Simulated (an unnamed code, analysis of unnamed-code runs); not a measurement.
## SiO2 (P3_121): V_Si-H, q = +1

Wanted: the geometry of V_Si-H at charge +1 in SiO2 (P3_121), and the states that it brings. We take a cell of 72 host atoms with 1 Si taken out and 1 H put in.

Calculated with the unnamed code; plane-wave PAW DFT, PBE; relaxation and single points of a defect supercell at fixed charge in a uniform background.

### Step 1. Set-up

The cell holds 72 atoms: 23 Si, 48 O and 1 H. Its edges and angles: a = 10.042 Å, b = 10.042 Å, c = 11.019 Å, α = 90.0°, β = 90.0°, γ = 120.0°. It derives from SiO2 (space group P3_121). Nearest the centre at fractional (0.262, 0.262, 0.500): H72 at 0.65 Å, O13 at 1.63 Å, O9 at 1.63 Å, O4 at 1.63 Å, O15 at 1.63 Å, Si11 at 3.12 Å, Si29 at 3.12 Å, Si2 at 3.12 Å. The cell carries charge +1.

As a file:

```xyz
72
Lattice="10.0416 0.0000 0.0000 -5.0208 8.6963 0.0000 0.0000 0.0000 11.0185" Properties=species:S:1:pos:R:3 pbc="T T T"
Si    1.3143    2.2764    0.0000
Si   -1.1961    2.0718    3.6728
Si    2.3923    0.0000    1.8364
O     0.2443    1.8021    4.3769
O     0.8276    3.6586    0.7041
O    -1.0719    3.2356    2.5405
O     1.4385    1.1126    1.1323
O     3.3380    0.6895    2.9687
O     2.7547    2.5461    4.8051
Si   -1.1961    2.0718    9.1821
Si    2.3923    0.0000    7.3457
O     0.2443    1.8021    9.8862
O     0.8276    3.6586    6.2134
O    -1.0719    3.2356    8.0498
O     1.4385    1.1126    6.6416
O     3.3380    0.6895    8.4780
O     2.7547    2.5461   10.3144
Si   -1.1961    6.6245    0.0000
Si   -3.7065    6.4199    3.6728
Si   -0.1181    4.3481    1.8364
O    -2.2661    6.1502    4.3769
O    -1.6828    8.0068    0.7041
O    -3.5823    7.5837    2.5405
O    -1.0719    5.4607    1.1323
O     0.8276    5.0376    2.9687
O     0.2443    6.8942    4.8051
Si   -1.1961    6.6245    5.5093
Si   -3.7065    6.4199    9.1821
Si   -0.1181    4.3481    7.3457
O    -2.2661    6.1502    9.8862
O    -1.6828    8.0068    6.2134
O    -3.5823    7.5837    8.0498
O    -1.0719    5.4607    6.6416
O     0.8276    5.0376    8.4780
O     0.2443    6.8942   10.3144
Si    6.3351    2.2764    0.0000
Si    3.8247    2.0718    3.6728
Si    7.4131    0.0000    1.8364
O     5.2651    1.8021    4.3769
O     5.8484    3.6586    0.7041
O     3.9489    3.2356    2.5405
O     6.4593    1.1126    1.1323
O     8.3588    0.6895    2.9687
O     7.7755    2.5461    4.8051
Si    6.3351    2.2764    5.5093
Si    3.8247    2.0718    9.1821
Si    7.4131    0.0000    7.3457
O     5.2651    1.8021    9.8862
O     5.8484    3.6586    6.2134
O     3.9489    3.2356    8.0498
O     6.4593    1.1126    6.6416
O     8.3588    0.6895    8.4780
O     7.7755    2.5461   10.3144
Si    3.8247    6.6245    0.0000
Si    1.3143    6.4199    3.6728
Si    4.9027    4.3481    1.8364
O     2.7547    6.1502    4.3769
O     3.3380    8.0068    0.7041
O     1.4385    7.5837    2.5405
O     3.9489    5.4607    1.1323
O     5.8484    5.0376    2.9687
O     5.2651    6.8942    4.8051
Si    3.8247    6.6245    5.5093
Si    1.3143    6.4199    9.1821
Si    4.9027    4.3481    7.3457
O     2.7547    6.1502    9.8862
O     3.3380    8.0068    6.2134
O     1.4385    7.5837    8.0498
O     3.9489    5.4607    6.6416
O     5.8484    5.0376    8.4780
O     5.2651    6.8942   10.3144
H     1.8994    2.4009    5.2620
```

The host's dielectric constants go in as inputs: (2.49, 2.49, 2.52) for the electrons alone, (4.64, 4.64, 4.86) with the ions, computed on the host (DFPT, PBEsol, on the r2SCAN cell), and a cell off the functional's own equilibrium shifts the ionic part.

The cell's shortest repeat is 10.0 Å.

### Step 2. Relaxation, PBE

Each atom starts 0.05 Å or so off its site in a random direction. Forces are taken at the zone centre alone. The cell holds 1 electron fewer than the neutral one, with a uniform background that keeps it neutral on the whole.

qp1.relax_smeared/input.yaml reads:

```yaml
crystal:
  lattice:
    - [5.02080606, 0.0, 0.0]
    - [-2.51040303, 4.34814559, 0.0]
    - [0.0, 0.0, 5.50925012]
  atoms:
    - { symbol: Si, position: [0.52352922, 0.52352922, 0.0] }
    - { symbol: Si, position: [0.0, 0.47647078, 0.66666667] }
    - { symbol: Si, position: [0.47647078, 0.0, 0.33333333] }
    - { symbol: O, position: [0.2558748, 0.41444797, 0.79447018] }
    - { symbol: O, position: [0.58555203, 0.84142683, 0.12780351] }
    - { symbol: O, position: [0.15857317, 0.7441252, 0.46113685] }
    - { symbol: O, position: [0.41444797, 0.2558748, 0.20552982] }
    - { symbol: O, position: [0.7441252, 0.15857317, 0.53886315] }
    - { symbol: O, position: [0.84142683, 0.58555203, 0.87219649] }
  supercell: [2, 2, 2]
  defects:
    - { vacancy: 9 }
    - { interstitial: { symbol: H, position: [0.327192, 0.276084, 0.477557] } }
total_charge: 1
basis:
  ecutwfc: 420
  xc_grid: 2
hamiltonian:
  xc: pbe
  pseudopotentials: { kind: paw, paw: { folder: soft_1 } }
kpoints:
  mp_grid: { grid: [1, 1, 1] }
scf:
  occupations: { method: fermi_dirac, width: 0.01 }
  max_iter: 60
output:
  forces: true
  charged_corrections:
    epsilon: [2.49, 2.49, 2.52]
    static_epsilon: [4.64, 4.64, 4.86]
    defect_position: [0.261765, 0.261765, 0.5]
relax:
  f_tol: 0.01
  max_steps: 80
  random_displacement: { amplitude: 0.05, seed: 6446 }
checkpoint:
  write: "../qp1.relax_smeared.run"
  compress: false
  write_wavefunctions: true
  write_every: 100000
```

Launch:

```bash
$ dft run input.yaml --threads 4 --pin off --max-ram 7536MiB --backend cpu --events-out ev --progress --plain --runs-dir out
```

Numbers of over 12 decimals in the logs are rounded to 6 here.

The program printed:

```text
[... repeated set-up lines and file paths are left out, and long positions are rounded to six places ...]
Engine: dft, aarch64-unknown-linux-gnu
Pseudopotentials: kind: paw
Pseudopotential: Si, paw, valence charge 4, recommended cutoff 420 eV (normal), soft_1/Si.paw
Pseudopotential: O, paw, valence charge 6, recommended cutoff 420 eV (normal), soft_1/O.paw
Pseudopotential: H, paw, valence charge 1, recommended cutoff 420 eV (normal), soft_1/H.paw
Functional definition: PBE
  parameter kappa = 0.804
  parameter beta = 0.066725
  exchange = pbe_x(kappa = kappa, mu = beta*pi^2/3)
  correlation = pbe_c(beta = beta)
Crystal: 72 atoms, lattice volume = 962.188 Å³
Basis set: ecut = 420 eV, 18793 PW (Γ), exchange–correlation on 144×144×150 points (8 copies of the dense FFT grid, shifted against one another)
Bands: 262, of which v1, the nominal top of the filled ones, is band 190 counted from 1 (189 counted from 0)
Symmetry: 1 space group operations
k-points: 1
Non-local potential: Si, projectors of the file, l = 0: 2, l = 1: 2, l = 2: 1
Non-local potential: O, projectors of the file, l = 0: 2, l = 1: 2, l = 2: 1
Non-local potential: H, projectors of the file, l = 0: 2, l = 1: 1
PAW form: soft (Blöchl's): semilocal exchange-correlation on the pseudo side does not see the compensation charge
PAW one-centre angular grid: Si, 110 points (default); XC on 64 Gauss nodes
PAW one-centre angular grid: O, 110 points (default); XC on 64 Gauss nodes
PAW one-centre angular grid: H, 110 points (default); XC on 64 Gauss nodes
Initial density: superposition of atomic densities (chi_scale 0.1, normalization cell, long waves kept (reshape's long-wave potential 0.26 eV rms))
Initial wavefunctions: pseudopotential atomic-orbital guess
Functional: x = pbe(κ = 0.804, μ = 0.219515), c = pbe(β = 0.066725)
SCF iter   1: F=—  HF=-41987.274640 eV  |F-HF|=—  |Δ(HF+E_count)|=         —  Δρ=1.41e-1  dr2=1.93e2  ethr=3.10e-3  ⟨swp⟩=6.0  Hψ=1169  notcnv=0  defer=36
preconditioner: auto → Resta (q_TF=auto, 2.337 Å⁻¹)  ε∞=2.8  [insulator: Δε(μ)=0.304 eV  Ē_g=17.606 eV  σ=0.010 eV  W_gap=1.00  n_scr=212 (ndim 8)  ℏωp=23.3 eV  f_vac=0.019  D(μ)=0.00/eV (n_scr^D=0)  ε∞_Penn≈2.8]
SCF iter   2: F=—  HF=-41962.364681 eV  |F-HF|=—  |Δ(HF+E_count)|=    2.49e1  Δρ=9.67e-2  dr2=9.88e1  ethr=3.10e-3  ⟨swp⟩=5.0  Hψ=664  notcnv=0  defer=63
SCF iter   3: F=—  HF=-41954.474054 eV  |F-HF|=—  |Δ(HF+E_count)|=    7.89e0  Δρ=8.06e-2  dr2=8.90e1  ethr=3.10e-3  ⟨swp⟩=4.0  Hψ=640  notcnv=0  defer=64
SCF iter   4: F=—  HF=-41950.321787 eV  |F-HF|=—  |Δ(HF+E_count)|=    4.15e0  Δρ=6.44e-2  dr2=5.02e1  ethr=3.10e-3  ⟨swp⟩=4.0  Hψ=622  notcnv=0  defer=64
SCF iter   5: F=—  HF=-41946.831470 eV  |F-HF|=—  |Δ(HF+E_count)|=    3.49e0  Δρ=4.53e-2  dr2=3.49e1  ethr=3.10e-3  ⟨swp⟩=4.0  Hψ=389  notcnv=0  defer=64
SCF iter   6: F=—  HF=-41949.623780 eV  |F-HF|=—  |Δ(HF+E_count)|=    2.79e0  Δρ=6.78e-2  dr2=7.19e1  ethr=3.10e-3  ⟨swp⟩=4.0  Hψ=463  notcnv=0  defer=64
SCF iter   7: F=—  HF=-41947.756449 eV  |F-HF|=—  |Δ(HF+E_count)|=    1.87e0  Δρ=6.21e-2  dr2=6.58e1  ethr=3.10e-3  ⟨swp⟩=2.0  Hψ=457  notcnv=0  defer=64
SCF iter   8: F=—  HF=-41946.119021 eV  |F-HF|=—  |Δ(HF+E_count)|=    1.64e0  Δρ=4.66e-2  dr2=3.67e1  ethr=3.10e-3  ⟨swp⟩=2.0  Hψ=326  notcnv=0  defer=64
SCF iter   9: F=—  HF=-41945.001858 eV  |F-HF|=—  |Δ(HF+E_count)|=    1.12e0  Δρ=3.85e-2  dr2=2.55e1  ethr=3.10e-3  ⟨swp⟩=2.0  Hψ=199  notcnv=0  defer=64
SCF iter  10: F=—  HF=-41945.914609 eV  |F-HF|=—  |Δ(HF+E_count)|=   9.13e-1  Δρ=5.14e-2  dr2=4.55e1  ethr=3.10e-3  ⟨swp⟩=2.0  Hψ=309  notcnv=0  defer=64
SCF iter  11: F=—  HF=-41944.462754 eV  |F-HF|=—  |Δ(HF+E_count)|=    1.45e0  Δρ=2.90e-2  dr2=1.34e1  ethr=3.10e-3  ⟨swp⟩=2.0  Hψ=200  notcnv=0  defer=64
SCF iter  12: F=—  HF=-41944.497251 eV  |F-HF|=—  |Δ(HF+E_count)|=   3.45e-2  Δρ=3.04e-2  dr2=1.44e1  ethr=3.10e-3  ⟨swp⟩=3.0  Hψ=206  notcnv=0  defer=64
SCF iter  13: F=—  HF=-41944.007004 eV  |F-HF|=—  |Δ(HF+E_count)|=   4.90e-1  Δρ=1.45e-2  dr2=1.61e0  ethr=3.10e-3  ⟨swp⟩=1.0  Hψ=302  notcnv=0  defer=64
SCF iter  14: F=—  HF=-41944.261316 eV  |F-HF|=—  |Δ(HF+E_count)|=   2.54e-1  Δρ=3.56e-2  dr2=2.10e1  ethr=4.24e-4  ⟨swp⟩=3.0  Hψ=353  notcnv=0  defer=64  recentre
SCF iter  15: F=—  HF=-41943.911920 eV  |F-HF|=—  |Δ(HF+E_count)|=   3.49e-1  Δρ=1.51e-2  dr2=3.25e0  ethr=4.24e-4  ⟨swp⟩=3.0  Hψ=208  notcnv=0  defer=64
SCF iter  16: F=—  HF=-41944.145274 eV  |F-HF|=—  |Δ(HF+E_count)|=   2.33e-1  Δρ=3.38e-2  dr2=1.94e1  ethr=4.24e-4  ⟨swp⟩=1.0  Hψ=302  notcnv=0  defer=64  recentre
SCF iter  17: F=—  HF=-41943.908552 eV  |F-HF|=—  |Δ(HF+E_count)|=   2.37e-1  Δρ=1.58e-2  dr2=4.04e0  ethr=4.24e-4  ⟨swp⟩=1.0  Hψ=198  notcnv=0  defer=64
SCF iter  18: F=—  HF=-41943.878167 eV  |F-HF|=—  |Δ(HF+E_count)|=   3.04e-2  Δρ=5.84e-3  dr2=3.29e-1  ethr=4.24e-4  ⟨swp⟩=1.0  Hψ=198  notcnv=0  defer=64
SCF iter  19: F=—  HF=-41943.871935 eV  |F-HF|=—  |Δ(HF+E_count)|=   6.23e-3  Δρ=3.47e-3  dr2=8.38e-2  ethr=8.67e-5  ⟨swp⟩=1.0  Hψ=198  notcnv=0  defer=64
SCF iter  20: F=—  HF=-41943.872086 eV  |F-HF|=—  |Δ(HF+E_count)|=   1.51e-4  Δρ=6.34e-3  dr2=6.33e-1  ethr=2.21e-5  ⟨swp⟩=1.0  Hψ=198  notcnv=0  defer=64  recentre
SCF iter  21: F=—  HF=-41943.869393 eV  |F-HF|=—  |Δ(HF+E_count)|=   2.69e-3  Δρ=3.58e-3  dr2=1.45e-1  ethr=2.21e-5  ⟨swp⟩=1.0  Hψ=198  notcnv=0  defer=64
SCF iter  22: F=—  HF=-41943.866907 eV  |F-HF|=—  |Δ(HF+E_count)|=   2.49e-3  Δρ=1.85e-3  dr2=4.10e-2  ethr=2.21e-5  ⟨swp⟩=1.0  Hψ=198  notcnv=0  defer=64
SCF iter  23: F=—  HF=-41943.866822 eV  |F-HF|=—  |Δ(HF+E_count)|=   8.54e-5  Δρ=1.42e-3  dr2=2.76e-2  ethr=1.08e-5  ⟨swp⟩=1.0  Hψ=198  notcnv=0  defer=64
SCF iter  24: F=—  HF=-41943.866749 eV  |F-HF|=—  |Δ(HF+E_count)|=   7.27e-5  Δρ=1.01e-3  dr2=1.48e-2  ethr=7.27e-6  ⟨swp⟩=2.0  Hψ=199  notcnv=0  defer=64
SCF iter  25: F=—  HF=-41943.866558 eV  |F-HF|=—  |Δ(HF+E_count)|=   1.91e-4  Δρ=3.43e-4  dr2=1.29e-3  ethr=3.90e-6  ⟨swp⟩=2.0  Hψ=199  notcnv=0  defer=64
SCF iter  26: F=—  HF=-41943.865690 eV  |F-HF|=—  |Δ(HF+E_count)|=   8.68e-4  Δρ=2.20e-4  dr2=3.77e-4  ethr=3.38e-7  ⟨swp⟩=2.0  Hψ=303  notcnv=0  defer=64
SCF iter  27: F=—  HF=-41943.865690 eV  |F-HF|=—  |Δ(HF+E_count)|=   1.95e-8  Δρ=1.22e-4  dr2=8.79e-5  ethr=9.92e-8  ⟨swp⟩=2.0  Hψ=257  notcnv=0  defer=64
SCF iter  28: F=—  HF=-41943.865702 eV  |F-HF|=—  |Δ(HF+E_count)|=   1.21e-5  Δρ=1.81e-4  dr2=3.73e-4  ethr=2.31e-8  ⟨swp⟩=2.0  Hψ=228  notcnv=0  defer=64  recentre
SCF iter  29: F=—  HF=-41943.865703 eV  |F-HF|=—  |Δ(HF+E_count)|=   1.14e-6  Δρ=1.54e-4  dr2=3.50e-4  ethr=2.31e-8  ⟨swp⟩=1.0  Hψ=198  notcnv=0  defer=64
[...]
relax step  26: F+E_penalty+E_count = -41948.68727180 eV  Δ(F+E_penalty+E_count) = -5.762e-3 eV  max|allowed force component| = 5.255e-2 eV/Å  Δτ_max = 0.0475 Å  (9 SCF iters, dr2 threshold 3.32e-6 eV, accepted)
relax step  27: F+E_penalty+E_count = -41948.65122628 eV  Δ(F+E_penalty+E_count) = +3.605e-2 eV  max|allowed force component| = 2.987e-1 eV/Å  Δτ_max = 0.1757 Å  (15 SCF iters, dr2 threshold 1.40e-6 eV, rejected (line search))
relax step  28: F+E_penalty+E_count = -41948.69975756 eV  Δ(F+E_penalty+E_count) = -1.249e-2 eV  max|allowed force component| = 1.155e-1 eV/Å  Δτ_max = 0.0858 Å  (14 SCF iters, accepted)
relax step  29: F+E_penalty+E_count = -41948.65944289 eV  Δ(F+E_penalty+E_count) = +4.031e-2 eV  max|allowed force component| = 6.198e-1 eV/Å  Δτ_max = 0.0734 Å  (16 SCF iters, dr2 threshold 6.77e-6 eV, rejected (line search))
relax step  30: F+E_penalty+E_count = -41948.70499565 eV  Δ(F+E_penalty+E_count) = -5.238e-3 eV  max|allowed force component| = 7.660e-2 eV/Å  Δτ_max = 0.0358 Å  (16 SCF iters, accepted)
relax step  31: F+E_penalty+E_count = -41948.70751961 eV  Δ(F+E_penalty+E_count) = -2.524e-3 eV  max|allowed force component| = 6.572e-2 eV/Å  Δτ_max = 0.0341 Å  (10 SCF iters, dr2 threshold 2.58e-6 eV, accepted)
relax step  32: F+E_penalty+E_count = -41948.70854823 eV  Δ(F+E_penalty+E_count) = -1.029e-3 eV  max|allowed force component| = 2.637e-2 eV/Å  Δτ_max = 0.0117 Å  (8 SCF iters, dr2 threshold 1.90e-6 eV, accepted)
relax step  33: F+E_penalty+E_count = -41948.70906172 eV  Δ(F+E_penalty+E_count) = -5.135e-4 eV  max|allowed force component| = 1.642e-2 eV/Å  Δτ_max = 0.0080 Å  (9 SCF iters, dr2 threshold 1.12e-7 eV, accepted)
relax step  34: F+E_penalty+E_count = -41948.70938236 eV  Δ(F+E_penalty+E_count) = -3.206e-4 eV  max|allowed force component| = 2.116e-2 eV/Å  Δτ_max = 0.0070 Å  (10 SCF iters, accepted)
relax step  35: F+E_penalty+E_count = -41948.70966003 eV  Δ(F+E_penalty+E_count) = -2.777e-4 eV  max|allowed force component| = 1.363e-2 eV/Å  Δτ_max = 0.0109 Å  (10 SCF iters, dr2 threshold 1.73e-7 eV, accepted)
relax step  36: F+E_penalty+E_count = -41948.70977374 eV  Δ(F+E_penalty+E_count) = -1.137e-4 eV  max|allowed force component| = 1.380e-2 eV/Å  Δτ_max = 0.0059 Å  (11 SCF iters, accepted)
SCF iter   1: F=—  HF=-41948.710440 eV  |F-HF|=—  |Δ(HF+E_count)|=         —  Δρ=2.36e-4  dr2=4.12e-4  ethr=2.38e-6  ⟨swp⟩=4.0  Hψ=596  notcnv=0  defer=67
SCF iter   2: F=—  HF=-41948.710430 eV  |F-HF|=—  |Δ(HF+E_count)|=   9.81e-6  Δρ=3.52e-4  dr2=9.36e-4  ethr=1.08e-7  ⟨swp⟩=2.0  Hψ=446  notcnv=0  defer=67
SCF iter   3: F=—  HF=-41948.710437 eV  |F-HF|=—  |Δ(HF+E_count)|=   6.82e-6  Δρ=3.69e-4  dr2=9.87e-4  ethr=1.08e-7  ⟨swp⟩=2.0  Hψ=339  notcnv=0  defer=67
SCF iter   4: F=—  HF=-41948.710424 eV  |F-HF|=—  |Δ(HF+E_count)|=   1.32e-5  Δρ=1.52e-4  dr2=1.84e-4  ethr=1.08e-7  ⟨swp⟩=1.0  Hψ=195  notcnv=0  defer=67
SCF iter   5: F=—  HF=-41948.710387 eV  |F-HF|=—  |Δ(HF+E_count)|=   3.69e-5  Δρ=5.97e-5  dr2=1.18e-5  ethr=4.85e-8  ⟨swp⟩=1.0  Hψ=195  notcnv=0  defer=67
SCF iter   6: F=—  HF=-41948.709855 eV  |F-HF|=—  |Δ(HF+E_count)|=   5.32e-4  Δρ=1.06e-5  dr2=1.02e-6  ethr=3.12e-9  ⟨swp⟩=2.0  Hψ=339  notcnv=0  defer=67
SCF iter   7: F=—  HF=-41948.709855 eV  |F-HF|=—  |Δ(HF+E_count)|=   2.89e-8  Δρ=5.64e-6  dr2=2.96e-7  ethr=2.68e-10  ⟨swp⟩=2.0  Hψ=255  notcnv=0  defer=67
SCF iter   8: F=-41948.709855 eV  HF=-41948.709855 eV  |F-HF|=4.05e-8  |Δ(HF+E_count)|=   2.08e-8  Δρ=2.12e-6  dr2=5.37e-8  ethr=2.63e-11  ⟨swp⟩=5.0  Hψ=828  notcnv=0
SCF 37 converged in 8 iterations: F = -41948.709855 eV  dr2 = 5.37e-8
relax step  37: F+E_penalty+E_count = -41948.70985519 eV  Δ(F+E_penalty+E_count) = -8.145e-5 eV  max|allowed force component| = 8.634e-3 eV/Å  Δτ_max = 0.0031 Å  (8 SCF iters, accepted)
NSCF: frozen V_eff on 1 k-points
the band table was solved once a step of the walk had ended and its energy, with any forces and stress, was formed, with the checks that follow a solve (1319 applications of the Hamiltonian). They found nothing against the state; [...]
SCF converged after 8 iterations
Free energy (F): -41948.709855 eV
Harris-Foulkes:  -41948.709855 eV  (|F-HF|=4.05e-8)
Internal energy: -41948.707174 eV  (E = F + TS)
E sigma→0 (E₀):  -41948.708514 eV
Entropy (-TS):   -0.002682 eV (-0.037 meV/atom)
Fermi energy:    2.009600 eV
--- Per-component energies (eV) ---
  E_band       = -1919.161233
  E_kinetic    = 9240.290723
  E_local      = -24490.280667  (includes V_loc(G=0)·N_el)
  E_nonlocal   = 3009.586966
  E_hartree    = 9001.706659
  E_xc         = -4751.431187
  E_vxc        = -5505.838128  (∫ρ·V_xc dr)
  E_paw        = -19623.674572  (= ΣΔE_a)
  E_vpaw       = -2176.369819  (= ΣTr[D̂ρ^β])
  E_aug_tail   = 0.038751  (compensation charges beyond the density's cutoff)
  E_ewald      = -14334.943848
  E_smearing   = -0.002682  (= −TS)
  E_closure    = -0.000000  (closes the sum)
  E_deformation_potential = 10.963742  (in the stress; not in F)
  Σ components = -41948.709855   (vs F -41948.709855, Δ=0.00e0)
--- Forces (eV/Å), atoms counted from 1 ---
  atom   1  Si    -0.00005634     0.00024349     0.00144132
  atom   2  Si     0.00421029    -0.00060626     0.00311790
  [... 1 atom left out ...]
  atom   4  O     -0.00222898     0.00127865    -0.00006355
  [... 3 atoms left out ...]
  atom   8  O      0.00014133     0.00115749    -0.00244927
  atom   9  O      0.00073095    -0.00427747     0.00587062
  [... 1 atom left out ...]
  atom  11  Si     0.00751869    -0.00110217    -0.00299962
  [... 1 atom left out ...]
  atom  13  O      0.00129099    -0.00247190    -0.00544194
  [... 1 atom left out ...]
  atom  15  O     -0.00107529    -0.00047160    -0.00005382
  [... 13 atoms left out ...]
  atom  29  Si    -0.00066841     0.00363763     0.00310542
  [... 7 atoms left out ...]
  atom  37  Si     0.00023423    -0.00097294    -0.00412436
  [... 34 atoms left out ...]
  atom  72  H      0.00014345     0.00381334    -0.00210584
  max |Σ_I F_I| component: 1.19e-4 eV/Å
--- Charged-cell corrections in eV (Makov–Payne, q = +1.000 e, ε = [4.640, 4.640, 4.860]) ---
  F (periodic)     = -41948.709855  (uncorrected; the corrections below are reported, never added to it)
  E_corr1          = +0.439665  (monopole, q²α_M/2ε̄L, of the cell on which ε is isotropic)
  F Makov-Payne    = -41948.270190  (F + E_corr1; no measured alignment; for a localised charge, not one spread in a band: unchecked)
  no potential alignment in this run, which stands beside a crystal: run the host's input off dft write-host-input, and read the two finished runs by dft place-levels (neither reads a slab, a wire or a sheet, whose cell leaves a vacuum)
--- Band table (eV) ---
  k-point 0: bands = ["-21.4274", "-17.4509", "-17.2697", "-17.0507", [... 254 left out ...] "13.2991", "13.3431", "13.3530", "13.4299"]
--- Relaxed structure (37 steps of the walk, 34 accepted, 0 SCFs on fresh bases) ---
  F+E_penalty+E_count = -41948.70985519 eV   max|allowed force component| = 8.634e-3 eV/Å
  atoms:
    - { symbol: Si, position: [0.258767, 0.250987, 0.003200] }
    - { symbol: Si, position: [0.011578, 0.267696, 0.344512] }
    [... 1 atom left out ...]
    - { symbol: O, position: [0.104178, 0.270816, 0.491668] }
    [... 3 atoms left out ...]
    - { symbol: O, position: [0.376276, 0.064389, 0.260891] }
    - { symbol: O, position: [0.365977, 0.278758, 0.395422] }
    [... 1 atom left out ...]
    - { symbol: Si, position: [0.236916, 0.003867, 0.666792] }
    [... 1 atom left out ...]
    - { symbol: O, position: [0.229145, 0.409942, 0.515971] }
    [... 1 atom left out ...]
    - { symbol: O, position: [0.233408, 0.151552, 0.609295] }
    [... 13 atoms left out ...]
    - { symbol: Si, position: [0.230264, 0.495265, 0.662724] }
    [... 7 atoms left out ...]
    - { symbol: Si, position: [0.479749, 0.231364, 0.326233] }
    [... 34 atoms left out ...]
    - { symbol: H, position: [0.321596, 0.227582, 0.475479] }
```

The job ended after 4.9 min (4 threads of Arm Neoverse V1, shared host; peak memory 1.1 GiB).

Relaxation path (22 of 37):

```tsv
step	energy less that of the first step (eV)	largest force component (eV/Å)
1	0.0000	3.7466
3	-2.6302	0.4480
4	-2.7239	0.4612
6	-3.2874	1.5769
8	-3.8744	2.9762
10	-4.1868	0.1662
11	-4.2559	0.4696
13	-4.3539	1.2011
15	-4.5525	1.0733
16	-4.6324	0.4000
18	-4.6968	0.5199
20	-4.7531	0.1093
22	-4.7927	0.1727
23	-4.8013	0.0895
25	-4.8158	0.0738
27	-4.7855	0.2987
28	-4.8341	0.1155
30	-4.8393	0.0766
32	-4.8428	0.0264
34	-4.8437	0.0212
35	-4.8440	0.0136
37	-4.8442	0.0086
```

Relaxation steps 8, 27, 29 were tried and not accepted.

The atoms that moved most (Å, from the sites as typed, ahead of the random displacement, the mean shift of all atoms taken out):

```tsv
atom	dx	dy	dz	length
O4	-0.560	0.554	1.036	1.302
O13	-0.588	-0.092	-0.532	0.798
O59	0.276	0.459	0.437	0.691
O6	0.344	0.365	0.448	0.672
O9	-0.482	-0.121	-0.452	0.672
O25	0.178	0.493	-0.407	0.664
O43	0.463	0.281	-0.055	0.544
O39	-0.385	0.031	0.269	0.471
```

The largest force component ends at 0.0086 eV/Å, within the tolerance of 0.01 eV/Å. The energy fell by 4.84 eV, counted from the randomly displaced start.

The atoms nearest to the centre after the run:

```tsv
atom	distance (Å)
H72	0.871
O9	1.508
O15	1.562
O4	1.632
O13	1.685
Si37	3.036
Si2	3.066
Si11	3.082
Si29	3.091
```

Neighbours of the added atoms: H72: O9 1.01, O15 1.69, Si37 2.27 Å.

Among the atoms that came to bonding distance: O13–O4 1.36 Å (from 2.68).

(Part 1 of 2 ends here.)

[Logs are printed without paths, hosts, clocks, repeated set-up lines and the standing remarks that a program may print on its own settings, such as how far it seeks lower states.]

[Hosts, paths, dates, database ids (printed as entryN), source tags and the programs' standing remarks are cut or masked in the printed files.]

[A defect's name tells the site on which it was built; relaxed atoms can leave that site.]

[For some hosts the program warned that the k-mesh of the response run may be too coarse for force constants and the static dielectric constant; such warnings are not shown here.]
